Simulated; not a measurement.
**InGaSe2 (model structure) sheet: optical absorption**

A sheet has no bulk dielectric constant, so the results for InGaSe2 (model structure) are given per area. The cell was made here by substitution or stacking, whether or not such a phase is known.

Calculated with an electronic-structure code; DFT, PBE, plane-wave PAW, default files, scalar-relativistic, independent-particle optical response without local fields.

Most raw output is cut from this account.

## (1) Set-up

The cell holds 4 atoms: 1 In, 2 Se and 1 Ga. Its edges and angles: a = 6.722 Å, b = 3.881 Å, c = 33.707 Å, α = 90.0°, β = 90.0°, γ = 30.0°. The Ga of the upper face replaced by In in a single layer of GaSe. Vacuum lies along c. The height across the vacuum is the one that the program set for its solve, not the one typed.

## (2) Relaxation

The structure was built or cut out here, so it is relaxed before any spectrum is computed.

This step: DFT, PBE, plane-wave PAW, default files, scalar-relativistic, relaxation.

The input, input.yaml:

```yaml
crystal:
  lattice:
    - [6.72237547, 0.0, 0.0]
    - [3.36118774, 1.94058264, 0.0]
    - [0.0, 0.0, 20.7757]
  atoms:
    - { symbol: In, position: [0.66666667, 0.0, 0.55801513] }
    - { symbol: Se, position: [0.0, 0.0, 0.38079081] }
    - { symbol: Se, position: [0.0, 0.0, 0.61920919] }
    - { symbol: Ga, position: [0.66666667, 0.0, 0.44198487] }
  periodic: [true, true, false]
kpoints:
  mp_grid: { grid: [13, 13, 1] }
scf:
  occupations: { method: fermi_dirac, width: 0.05 }
hamiltonian:
  xc: pbe
  pseudopotentials: { kind: paw }
output:
  forces: true
  stress: true
relax:
  f_tol: 0.02
  max_steps: 50
  cell: {}
```

Run with:

```console
> dft run input.yaml --threads 4 --pin off --max-ram 8192MiB --backend cpu --events-out ev --progress --plain --runs-dir out
```

It took 30 s on 4 threads of Intel Xeon Platinum 8559C (Emerald Rapids), shared host; peak memory 1 GiB.

With the open boundary the program solves in a cell lengthened to 33.7 Å along the normal; volumes below are of that cell.

The steps of the relaxation:

```csv
step,energy less that of the first step (eV),largest force component (eV/Å),volume (Å³)
1,0.0000,2.7282,439.71
2,-0.2619,0.7442,448.57
3,-0.3095,0.0744,450.68
4,-0.3107,0.0153,452.24
5,-0.3109,0.0074,453.57
6*,-0.3115,0.0072,453.57
```

Relaxation steps marked * repeat the geometry before them on a plane-wave basis chosen anew for their cell, so energy and pressure can jump there.

The run keeps the 6 symmetry operations that it works with, so distortions that break them were not tested.

```csv
cell as run,before,after,change
a (Å),6.722,6.827,+1.6 %
b (Å),3.881,3.942,+1.6 %
```

The atoms that moved most (Å, along periodic axes as changes of fractional coordinates times the final cell, across vacuum about the mean position):

```csv
atom,dx,dy,dz,length
Ga4,0.000,0.000,-0.176,0.176
Se3,0.000,0.000,0.141,0.141
In1,0.000,0.000,0.065,0.065
Se2,0.000,0.000,-0.030,0.030
```

The relaxation ends with a largest force component of 0.0072 eV/Å.

## (3) Ground state and bands

The self-consistent density comes first; it also tells whether there is a gap, which decides the occupations and the need for a Drude term.

This step: DFT, PBE, plane-wave PAW, default files, scalar-relativistic, ground state.

The input, input.yaml:

```yaml
crystal:
  lattice:
    - [6.8274674406, -8.8e-09, 0.0]
    - [3.4137337229, 1.970920078, 0.0]
    - [0.0, 0.0, 33.7066174747]
  atoms:
    - { symbol: In, position: [0.6666666667, 0.0, 0.345866942] }
    - { symbol: Se, position: [0.0, 0.0, 0.2338222857] }
    - { symbol: Se, position: [0.0, 0.0, 0.3858317715] }
    - { symbol: Ga, position: [0.6666666667, 0.0, 0.2672161639] }
  periodic: [true, true, false]
kpoints:
  mp_grid: { grid: [13, 13, 1] }
  band_path:
    path:
      - [0.0, 0.0, 0.0]
      - [-0.5, -0.5, 0.0]
      - [0.0, -0.33333333, 0.0]
      - [0.0, 0.0, 0.0]
    npoints: 20
scf:
  occupations: { method: fermi_dirac, width: 0.05 }
  n_extra_bands: 8
hamiltonian:
  xc: pbe
  pseudopotentials: { kind: paw }
output:
  forces: true
  stress: true
  populations: true
  write_bands: true
  write_density: true
  write_potential: true
  elf: true
  volumetric_format: npy
```

Wall time 13 s (4 threads); peak memory 1.3 GiB; 52 s of CPU time.

Numbers from this step:

* free energy: -20321.1514 eV
* Fermi energy: -5.122 eV
* gap by band count: 1.390 eV
* electrons: 58
* symmetry operations: 6
* gap on the path: 1.389 eV
* least direct gap on the path: 1.484 eV

There is a gap, 1.39 eV on the path, so no carriers' term is needed. The cell is left with forces up to 0.01 eV/Å after its relaxation.

Electronic bands along the path, in eV, zero at the Fermi level; v1 is the highest filled band, c1 the lowest empty one:

```csv
point,v4,v3,v2,v1,c1,c2,c3,c4
Γ,-1.62,-0.99,-0.99,-0.87,0.61,2.11,3.89,3.89
halfway,-2.59,-2.23,-1.56,-0.90,1.62,2.33,3.99,4.25
M,-2.70,-2.37,-2.02,-1.85,1.19,1.72,3.33,3.89
halfway,-3.13,-2.77,-2.17,-1.86,1.85,2.11,3.61,4.06
K,-3.63,-2.65,-2.09,-2.04,1.82,2.30,3.51,4.47
halfway,-2.78,-2.53,-2.09,-0.95,2.10,2.74,3.49,4.39
Γ,-1.62,-0.99,-0.99,-0.87,0.61,2.11,3.89,3.89
```

Valence density in the ca plane at fractional y = 0.000, with atoms of In and Se and Ga within 0.2 Å of it. It is the smooth field of the valence electrons, not physical close to the nuclei.

Ten steps, logarithmic in the rise over the least value, from '0' (0 e/Å³) to '9' (29 e/Å³), each cell a mean:
```
00000000000000000126884210000001258852100000
00000000000000000013443110000001234431000000
00000000000000000011222110000011122210000000
00000000000000000000112221101123211100000000
00000000000000000000013663111356521000000000
00000000000000000000015996212577631000000000
00000000000000000000014885212467631000000000
00000000000000000000012442111244320000000000
00000000000000000000001111000112110000000000
00000000000000000000000000000000000000000000
00000000000000000000000000000000000000000000
00000000000000000000000000000000000000000000
00000000000000000000000000000000000000000000
00000000000000000000000000000000000000000000
00000000000000000001111000000000011110000000
00000000000000000012222100000000122221000000
00000000000000000124663210000001246642100000
00000000000000000136995210000001269962100000
```
Atoms in or near the plane, at fractional coordinates: In at (0.35, 0.67), Se at (0.23, 0.00), Se at (0.39, 0.00), Ga at (0.27, 0.67).

ELF in the ca plane at fractional y = 0.000, with atoms of In and Se and Ga within 0.2 Å of it. It is the smooth field of the valence electrons, not physical close to the nuclei.

Ten even steps from '0' (0.00) to '9' (0.88), each cell a mean:
```
00000000136899844786300013677448998531000000
00000000125799988886210113578889987420000000
00000000012468888864333322247888864210000000
00000000000124565432356422223555421000000000
00000000000000122211247321012221000000000000
00000000000000022111146320002210000000000000
00000000000000012100247320002210000000000000
00000000000000012222357432222110000000000000
00000000000000012222355433221110000000000000
00000000000000001111222222111100000000000000
00000000000000000000000000000000000000000000
00000000000000000000000000000000000000000000
00000000000000000000000000000000000000000000
00000000000011222210000000112332210000000000
00000000001356666642000001246777653100000000
00000000014689888874100002478889986310000000
00000000135899966886200013677668997521000000
00000000136999832686300013676227998531000000
```
Atoms in or near the plane, at fractional coordinates: In at (0.35, 0.67), Se at (0.23, 0.00), Se at (0.39, 0.00), Ga at (0.27, 0.67).

## (4) Spectrum

The spectrum is a sum over vertical transitions between filled and empty bands at the fixed density, so many empty bands are needed.

This step: DFT, PBE, plane-wave PAW, default files, scalar-relativistic, independent-particle optical response without local fields.

input.yaml, the sections that differ from step 3:

```yaml
kpoints:
  mp_grid: { grid: [13, 13, 1] }
scf:
  occupations: { method: fixed }
output:
  optics:
    e_range: [0, 12]
    de: 0.05
    sigma: 0.1
    nscf_kmesh: { grid: [24, 24, 1] }
    bands: { spectra_wanted_up_to: 12 }
# crystal, hamiltonian: as in step 3
```

Wall time 2.2 min (4 threads); peak memory 2.9 GiB; 8 min of CPU time.

This step gave:

```
static polarisability along x                         : 5.141 Å
onset (0.5 % absorbance, or the direct gap if higher) : 1.642 eV
strongest absorbance peak                             : 3.914 eV
peak absorbance                                       : 33.44 %
least direct gap on the mesh                          : 1.483 eV
bands summed                                          : 82
spectra valid up to                                   : 17.97 eV
program's estimate of the k-sum error in Im epsilon   : 0.05 %
electrons in the f-sum                                : 20.42
```

Absorbance of the free sheet, E ∥ x or y against photon energy; read off at these points:

photon energy (eV), absorbance of the free sheet, E ∥ x or y (%) and a bar from the least value:
```
     1.00        0.0 
     1.50        0.0 
     2.00        0.7 #
     2.50        3.5 ###
     3.00        4.3 ####
     3.50       10.8 ##########
     3.90       33.4 ##############################
     4.00       30.2 ###########################
     4.50       18.6 #################
     5.00       15.2 ##############
     5.50       13.6 ############
     6.00       20.9 ###################
     6.50       16.8 ###############
     7.00       12.6 ###########
     7.50        9.1 ########
     8.00        9.0 ########
     8.50        6.0 #####
     9.00        7.6 #######
     9.50        6.2 ######
    10.00        6.5 ######
    10.50        5.2 #####
    11.00        4.5 ####
    11.50        4.0 ####
    12.00        3.1 ###
```

Im polarisability per area, E ∥ x or y against photon energy; read off at these points:

```csv
photon energy (eV),"Im polarisability per area, E ∥ x or y (Å)"
1.250,0
1.500,0.0504
1.750,0.640
2.000,0.528
2.250,1.33
2.500,2.32
2.750,2.47
3.000,2.35
3.250,4.95
3.500,5.52
3.750,13.2
3.900,21.7
4.000,17.9
4.250,9.21
4.500,8.10
4.750,6.80
5.000,5.67
5.250,5.76
5.500,4.54
5.750,4.92
6.000,7.04
6.250,5.45
6.500,4.92
6.750,4.70
7.000,3.27
7.250,2.66
7.500,2.10
7.750,1.98
8.000,1.96
8.250,1.44
8.500,1.18
8.750,1.50
9.000,1.44
9.250,1.44
9.500,1.10
9.750,1.32
10.000,1.09
10.250,0.817
10.500,0.816
10.750,0.702
11.000,0.669
11.250,0.624
11.500,0.571
11.750,0.491
12.000,0.413
```

The Re polarisability per area, E ∥ x or y by photon energy:

```csv
photon energy (eV),"Re polarisability per area, E ∥ x or y (Å)"
0.0,5.14
0.5,5.22
1.0,5.51
1.5,6.29
2.0,6.82
2.5,7.93
3.0,8.74
3.5,10.7
4.0,-2.01
4.5,-1.55
5.0,-1.23
5.5,-1.56
6.0,-1.09
6.5,-2.34
7.0,-3.44
7.5,-2.70
8.0,-2.25
8.5,-1.77
9.0,-1.44
9.5,-1.55
10.0,-1.72
10.5,-1.44
11.0,-1.28
11.5,-1.21
12.0,-1.08
```

The most distinct maxima of the absorbance of the free sheet, E ∥ x or y lie at 3.90 and 6.00 eV, the highest at 3.9 eV. 

## (5) Static response with local fields

Perturbation theory gives the static response with local fields and the functional's kernel, and it needs no empty bands.

This step: DFT, PBE, plane-wave PAW, default files, scalar-relativistic, static field response by perturbation theory with local fields.

Changes to input.yaml since step 4:

```diff
@@ -18,8 +18,2 @@
   pseudopotentials: { kind: paw }
-output:
-  optics:
-    e_range: [0, 12]
-    de: 0.05
-    sigma: 0.1
-    nscf_kmesh: { grid: [24, 24, 1] }
-    bands: { spectra_wanted_up_to: 12 }
+dielectric: {}
```

Elapsed: 2.7 min, on 4 threads; peak memory 4 GiB.

This step gave:

| Property | Result |
| --- | --- |
| static polarisability along x | 4.737 Å |

Polarisability per area with local fields (Å):

```
4.74 0.00 0.00
0.00 4.74 0.00
0.00 0.00 0.56
```

Diagonal elements. Born, by row:

```csv
atom,Z*xx (e),Z*yy (e),Z*zz (e)
In1,2.398,2.398,0.167
Se2,-2.423,-2.423,-0.147
Se3,-2.334,-2.334,-0.165
Ga4,2.359,2.359,0.145
```

The principal values of the polarisability per area with local fields are 0.56, 4.74 and 4.74 Å.

## (6) Results

```
gap on the path                                                   : 1.39 eV
least direct gap on the path                                      : 1.48 eV
static polarisability along x                                     : 5.14 Å
onset (0.5 % absorbance, or the direct gap if higher)             : 1.64 eV
strongest absorbance peak                                         : 3.91 eV
peak absorbance                                                   : 33.4 %
static polarisability along x (static response with local fields) : 4.74 Å
```

At this level (PBE, independent particles) the InGaSe2 sheet has a static in-plane polarisability of 5.14 Å (4.74 Å with local fields) and absorbs 1.9 % of green light at normal incidence. The gap is indirect (1.39 eV), so absorption without phonons can begin only at the direct gap of 1.48 eV. In the base run the highest peak of the absorbance is 33.4 % of normally incident light, at 3.91 eV (E ∥ x, up to 12 eV). With local fields and the functional's kernel the static response is 4.74 against 5.14 for independent particles (-8 %). In the base spectrum excitons and phonon-assisted transitions are missing, and so are local fields; PBE gaps are as a rule too small, which pulls the onset down and the polarisability up. In the base run ε includes the program's bounded estimate of what the bands above those summed add. Spin-orbit coupling is left out although heavy atoms are present. In the base run the cell is 33.7 Å high, and the in-plane polarisability is (ε − 1) times that height over 4π; a run in another cell uses its own height. Besides steps told in other documents, this task had 2 steps that the program refused or didn't finish; those not told in a step above aren't shown.

[Logs are printed without paths, hosts, clocks, repeated set-up lines and the standing remarks that a program may print on its own settings, such as how far it seeks lower states.]

[Hosts, paths, dates, database ids (printed as entryN), source tags and the programs' standing remarks are cut or masked in the printed files.]
